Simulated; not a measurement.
# AlN (P6_3mc): Al_i (6-fold void), q = 0, part 2 of 2

Wanted: the geometry of Al_i (6-fold void) at charge 0 in AlN (P6_3mc), and the states that it brings. We take a cell of 72 host atoms with 1 Al put in.

Plane-wave PAW DFT, r2SCAN; relaxation and single points of a defect supercell.

So far: Starting point; Geometry, r2SCAN.

## Step 3: Single point

Level of this step: plane-wave PAW DFT, r2SCAN; single point of a neutral defect supercell on the structure relaxed with r2SCAN; PAW set soft_1.

Defect states can disperse in a cell of this size, so the energy is taken again at a 2×2×2 shifted mesh, on the relaxed structure. This run also reports how far each state near the gap is spread, and the spin density at the nuclei.

The sampling is now a 2×2×2 shifted mesh.

The input, q0_M1.point/input.yaml:

```yaml
crystal:
  checkpoint: "../q0_M1.relax.run"
  host: checkpoint
basis:
  ecutwfc: 500
  xc_grid: 2
hamiltonian:
  xc: r2scan
  pseudopotentials: { kind: paw, paw: { folder: soft_1 } }
kpoints:
  mp_grid: { grid: [2, 2, 2], shift: [0.5, 0.5, 0.5] }
magnetization:
  spin_polarized: true
  initial_magnetization: 1
  spin_locking: { lock_magnetization: hard }
scf:
  occupations: { method: fermi_dirac, width: 0.01 }
  max_iter: 80
output:
  forces: true
  eigenvalues: true
  charged_corrections:
    epsilon: [4.49, 4.49, 4.72]
    static_epsilon: [8.15, 8.15, 9.65]
    defect_position: [0.768304, 0.717485, 0.095]
  eigenstates: { localisation: true }
  populations: true
  efg: {}
checkpoint:
  read: "../q0_M1.relax.run"
  write: "../q0_M1.point.run"
  compress: false
  write_wavefunctions: false
  write_every: 100000
```

On the command line:

```
$ dft run input.yaml --threads 4 --pin off --max-ram 7536MiB --backend cpu --events-out ev --progress --plain --runs-dir out
```

Numbers of over 12 decimals in the logs are rounded to 6 here.

What it wrote:

```text
[...]
crystal.checkpoint: the structure is that of <dir>, a `relax` run, at its step 16: its result, under r2scan at a charge of 0 e; 73 atoms read, 0 with a starting moment; crystal.structure_sha256 for this input is
[...]
Crystal: 73 atoms, lattice volume = 748.907 Å³
Basis set: ecut = 500 eV, 18913 PW (Γ), exchange–correlation on 144×144×150 points (8 copies of the dense FFT grid, shifted against one another)
Bands: 219, of which v1, the nominal top of the filled ones, is band 146 counted from 1 (145 counted from 0)
Symmetry: 1 space group operations
[...]
k-points: 4 of 8 (time reversal used)
[...]
Stability of the state it starts from, as read at its close in the collinear treatment: not read, because the mixer in use, unlike msr1, does not test its closes by its own steps (another_mixer); its run was given moments
Starting moments: Σ|m| = 1 μB on 73 of 73 sites; this step starts from the density that it was given
[...]
SCF iter  10: F=-33955.605778 eV  HF=-33955.605778 eV  |F-HF|=1.64e-9  |Δ(HF+E_count)|=   8.59e-9  Δρ=5.70e-7 (↑5.63e-7 ↓5.70e-7)  dr2=7.53e-9  dr2_τ=5.31e-11  dr2_m=2.14e-10  M=1.000 μB ∫|m|=1.186 μB  ethr=8.71e-12  ⟨swp⟩=3.5  Hψ=3844  notcnv=0
SCF 1 converged in 10 iterations: F = -33955.605778 eV  dr2 = 7.53e-9
[...]
this state was not tested for a lower state beside it, because the mixer in use, unlike msr1, does not test its closes by its own steps (another_mixer; see scf.mixing.algorithm and scf.lower_state_search)
SCF converged after 10 iterations
Magnetization: 1.0000 μB (146.0000 up, 145.0000 down)
Absolute magnetization: 1.1939 μB (∫|ρ↑−ρ↓|, with the PAW one-centre terms)
[...]
Per-site moments (μB) at R_I (Å): [(0.000114773, 0.775353), (0.000239958, 0.764506), (0.000538078, 0.777996), [... 70 left out ...]
Free energy (F): -33955.605778 eV
[...]
Internal energy: -33955.605778 eV  (E = F + TS)
E sigma→0 (E₀):  -33955.605778 eV
Fermi energy:    11.755282 (↑ 11.842762, ↓ 11.166752) eV
[...]
--- Forces (eV/Å), atoms counted from 1 ---
  atom   1  Al     0.04477511    -0.02487696    -0.00965128
  atom   2  Al    -0.01650181     0.01008449    -0.01285366
  [... 30 atoms left out ...]
  atom  33  Al     0.05320904    -0.00696666    -0.02543942
  [... 2 atoms left out ...]
  atom  36  N     -0.02462446     0.08423602    -0.02113143
  [... 1 atom left out ...]
  atom  38  Al    -0.01436501    -0.00878316    -0.03352542
  [... 21 atoms left out ...]
  atom  60  N     -0.03987149     0.04008727     0.04021174
  [... 1 atom left out ...]
  atom  62  Al    -0.05490505    -0.00450697    -0.00550500
  [... 2 atoms left out ...]
  atom  65  Al     0.02804437    -0.04146308    -0.01361907
  [... 2 atoms left out ...]
  atom  68  N      0.01620204     0.00442115     0.11077425
  [... 1 atom left out ...]
  atom  70  Al    -0.07290752     0.03311171    -0.03641381
  atom  71  N      0.01499745     0.02592605     0.04796793
  [... 1 atom left out ...]
  atom  73  Al    -0.04844802    -0.04476267     0.01256639
  max |Σ_I F_I| component: 2.75e-2 eV/Å
--- PAW observables at the nuclei: V_zz in 10²¹ V/m², potentials from the cell's mean, atoms counted from 1 ---
  [... 64 lines on atoms farther from the defect left out ...]
  atom  33  Al V_zz =    +1.997041   η = 0.8923   by run symmetry: allowed
            electrostatic potential = -1230.612126 V   contact ρ = 10108.361435 e/Å³   contact ρ_s (e/Å³): all electrons -0.016221, valence -0.014891
  [... 4 lines on atoms farther from the defect left out ...]
  atom  36  N  V_zz =    +1.106721   η = 0.8339   by run symmetry: allowed
[...]
atom  38  Al V_zz =    +3.742672   η = 0.0249   by run symmetry: allowed
[...]
atom  60  N  V_zz =    +1.056112   η = 0.8051   by run symmetry: allowed
[...]
atom  62  Al V_zz =    +3.769527   η = 0.0375   by run symmetry: allowed
[...]
atom  65  Al V_zz =    -3.523858   η = 0.8026   by run symmetry: allowed
[...]
atom  68  N  V_zz =    -3.983579   η = 0.2995   by run symmetry: allowed
[...]
atom  70  Al V_zz =    -1.836130   η = 0.7026   by run symmetry: allowed
[...]
atom  71  N  V_zz =    -2.025972   η = 0.5530   by run symmetry: allowed
[...]
atom  73  Al V_zz =    -6.831075   η = 0.8322   by run symmetry: allowed
[...]
--- Band table (eV; the first three rows and the last of 8) ---
[...]
[... further k-points left out ...]
--- Löwdin populations: 73 sites ---
  site symbol       q [e]    m [muB]
     0     Al      1.8637     0.0004
     1     Al      1.8614     0.0017
  [... 30 atoms left out ...]
    32     Al      1.8608     0.0002
  [... 2 atoms left out ...]
    35      N      6.0071     0.0301
  [... 1 atom left out ...]
    37     Al      1.9212     0.0593
  [... 21 atoms left out ...]
    59      N      6.0046     0.0270
  [... 1 atom left out ...]
    61     Al      1.9195     0.0575
  [... 2 atoms left out ...]
    64     Al      1.8710     0.0119
  [... 2 atoms left out ...]
    67      N      6.0669     0.0650
  [... 1 atom left out ...]
    69     Al      2.1945     0.1670
    70      N      6.0725     0.0113
  [... 1 atom left out ...]
    72     Al      2.5253     0.1916
  spilling = 0.008984 (of n_electrons = 291.000000)
```

Elapsed: 6.7 min, on 4 threads of Arm Neoverse N1, shared host; peak memory 4.6 GiB; 25 min of CPU time.

Under r2SCAN at a 2×2×2 shifted mesh the largest force component on this structure is 0.11 eV/Å, so it isn't at rest in these settings.

From eigenstates.tsv, first k-point; energies on the run's zero. The participation number counts the atoms that a state is spread over, of 73; bands count from 0.

| spin | band | energy (eV) | occupation | participation | largest share on | share |
| --- | --- | --- | --- | --- | --- | --- |
| down | 139 | 6.748 | 1.00 | 36.8 | N64 | 0.06 |
| down | 140 | 6.794 | 1.00 | 29.3 | N72 | 0.11 |
| down | 141 | 6.843 | 1.00 | 33.6 | N47 | 0.08 |
| down | 142 | 6.886 | 1.00 | 21.0 | N72 | 0.12 |
| down | 143 | 7.012 | 1.00 | 28.1 | N51 | 0.07 |
| down | 144 | 10.088 | 1.00 | 7.4 | Al73 | 0.27 |
| down | 145 | 12.260 | 0.00 | 21.9 | Al73 | 0.13 |
| down | 146 | 12.577 | 0.00 | 28.5 | Al73 | 0.12 |
| down | 147 | 12.856 | 0.00 | 40.1 | Al65 | 0.05 |
| down | 148 | 13.107 | 0.00 | 55.9 | Al65 | 0.04 |
| down | 149 | 13.225 | 0.00 | 55.9 | Al41 | 0.05 |
| up | 140 | 6.778 | 1.00 | 26.3 | N72 | 0.13 |
| up | 141 | 6.827 | 1.00 | 32.3 | N47 | 0.08 |
| up | 142 | 6.866 | 1.00 | 21.0 | N71 | 0.13 |
| up | 143 | 6.998 | 1.00 | 28.0 | N72 | 0.09 |
| up | 144 | 9.741 | 1.00 | 8.7 | Al73 | 0.24 |
| up | 145 | 11.240 | 1.00 | 13.4 | Al73 | 0.17 |
| up | 146 | 12.487 | 0.00 | 28.3 | Al73 | 0.11 |
| up | 147 | 12.743 | 0.00 | 36.7 | Al65 | 0.06 |
| up | 148 | 13.080 | 0.00 | 55.2 | Al65 | 0.05 |
| up | 149 | 13.152 | 0.00 | 52.4 | Al41 | 0.06 |
| up | 150 | 13.274 | 0.00 | 53.2 | Al65 | 0.06 |

Under r2SCAN at the first k-point of a 2×2×2 shifted mesh, the highest filled state is spin up, spread over 13 of 73 atoms, and the lowest empty one, 1.02 eV above it, is spin down, spread over 22 of 73 atoms.

Löwdin populations of the atoms near the centre, and their excess over far atoms of the same element, which can also hold differences between inequivalent host sites (the log counts sites from 0):

| atom | distance from the centre (Å) | electrons | excess |
| --- | --- | --- | --- |
| Al73 | 0.80 | 2.525 | 0.666 |
| N60 | 1.76 | 6.005 | -0.069 |
| Al62 | 1.86 | 1.920 | 0.060 |
| Al70 | 2.11 | 2.195 | 0.335 |
| N71 | 2.12 | 6.073 | -0.001 |
| Al65 | 2.22 | 1.871 | 0.011 |
| N68 | 2.29 | 6.067 | -0.007 |
| N36 | 2.72 | 6.007 | -0.067 |

The largest moments in the atoms' spheres: N39 0.05, N68 0.04, N55 0.04, N36 0.02, Al73 0.02, N60 0.02 μB.

Isotropic hyperfine couplings from the contact spin densities (Fermi contact term with core polarisation, no dipolar part), the largest:

| atom | isotope | distance from the centre (Å) | contact spin density (e/Å³) | A (MHz) |
| --- | --- | --- | --- | --- |
| Al70 | 27Al | 2.11 | 0.952 | 164.4 |
| Al38 | 27Al | 2.76 | 0.196 | 33.8 |
| N39 | 14N | 2.91 | 0.693 | 33.2 |
| Al62 | 27Al | 1.86 | 0.183 | 31.7 |
| N68 | 14N | 2.29 | 0.600 | 28.7 |
| N55 | 14N | 3.72 | 0.578 | 27.7 |
| N36 | 14N | 2.72 | 0.503 | 24.1 |
| Al9 | 27Al | 4.67 | 0.135 | 23.4 |
| N60 | 14N | 1.76 | 0.441 | 21.1 |
| Al57 | 27Al | 3.61 | 0.117 | 20.2 |

From the caveats of place-levels on the r2SCAN run of this state at a 2×2×2 shifted mesh, each cut to its opening words:

- charge 0 (1 μB): the far atoms show a dipole or second moment of the defect's charge, for which the correction takes or leaves out 0.176 eV: further moments aren't read, and [...]
- charge 0 (1 μB): flagged: stability check not made

## Step 4: Results

```yaml
charge: 0
total_moment: 1.00 μB, locked in the input
energy_gained_in_the_first_finished_relaxation_of_this_state_as_set_up: 11.85 eV, from the start as set up
largest_displacement_from_the_places_given_at_the_start: 0.87 Å
neighbours_of_al73: N 1.85, N 2.04, N 2.05, Al 2.29, Al 2.36, Al 2.37 Å
highest_filled_state_at_the_first_k_point: spin up, spread over 13 of 73 atoms
lowest_empty_state_at_the_first_k_point: 1.02 eV above it, spin down, spread over 22 of 73 atoms
largest_contact_hyperfine_coupling: 164 MHz (27Al, Al70)
```

What this shows: At charge 0 the cell relaxes by 11.85 eV from its start (a figure that depends in part on that start) in its first finished relaxation; after the last one (r2SCAN) atoms stand up to 0.87 Å from the places given at the start; at the first k-point the highest filled state is spread over 13 of 73 atoms and the lowest empty one lies 1.02 eV above it. place-levels (r2SCAN) holds charge 0 at 1 μB, and puts (+1/0) at 4.45 eV above the valence top, with a gap of 4.88 eV. The energy fell by 11.849 eV from the randomly displaced start; against the sites as typed, N68 ends farthest off, by 0.87 Å, once the mean shift is taken out. Al73 ends 0.80 Å from where it was put, so the defect's name tells the start alone. Limits: r2SCAN makes the gap too small and tends to spread out bound carriers; force components of up to 0.11 eV/Å remain in a run at the final settings.

[Logs are printed without paths, hosts, clocks, repeated set-up lines and the standing remarks that a program may print on its own settings, such as how far it seeks lower states.]

[Hosts, paths, dates, database ids (printed as entryN), source tags and the programs' standing remarks are cut or masked in the printed files.]

[A defect's name tells the site on which it was built; relaxed atoms can leave that site.]

[For some hosts the program warned that the k-mesh of the response run may be too coarse for force constants and the static dielectric constant; such warnings are not shown here.]
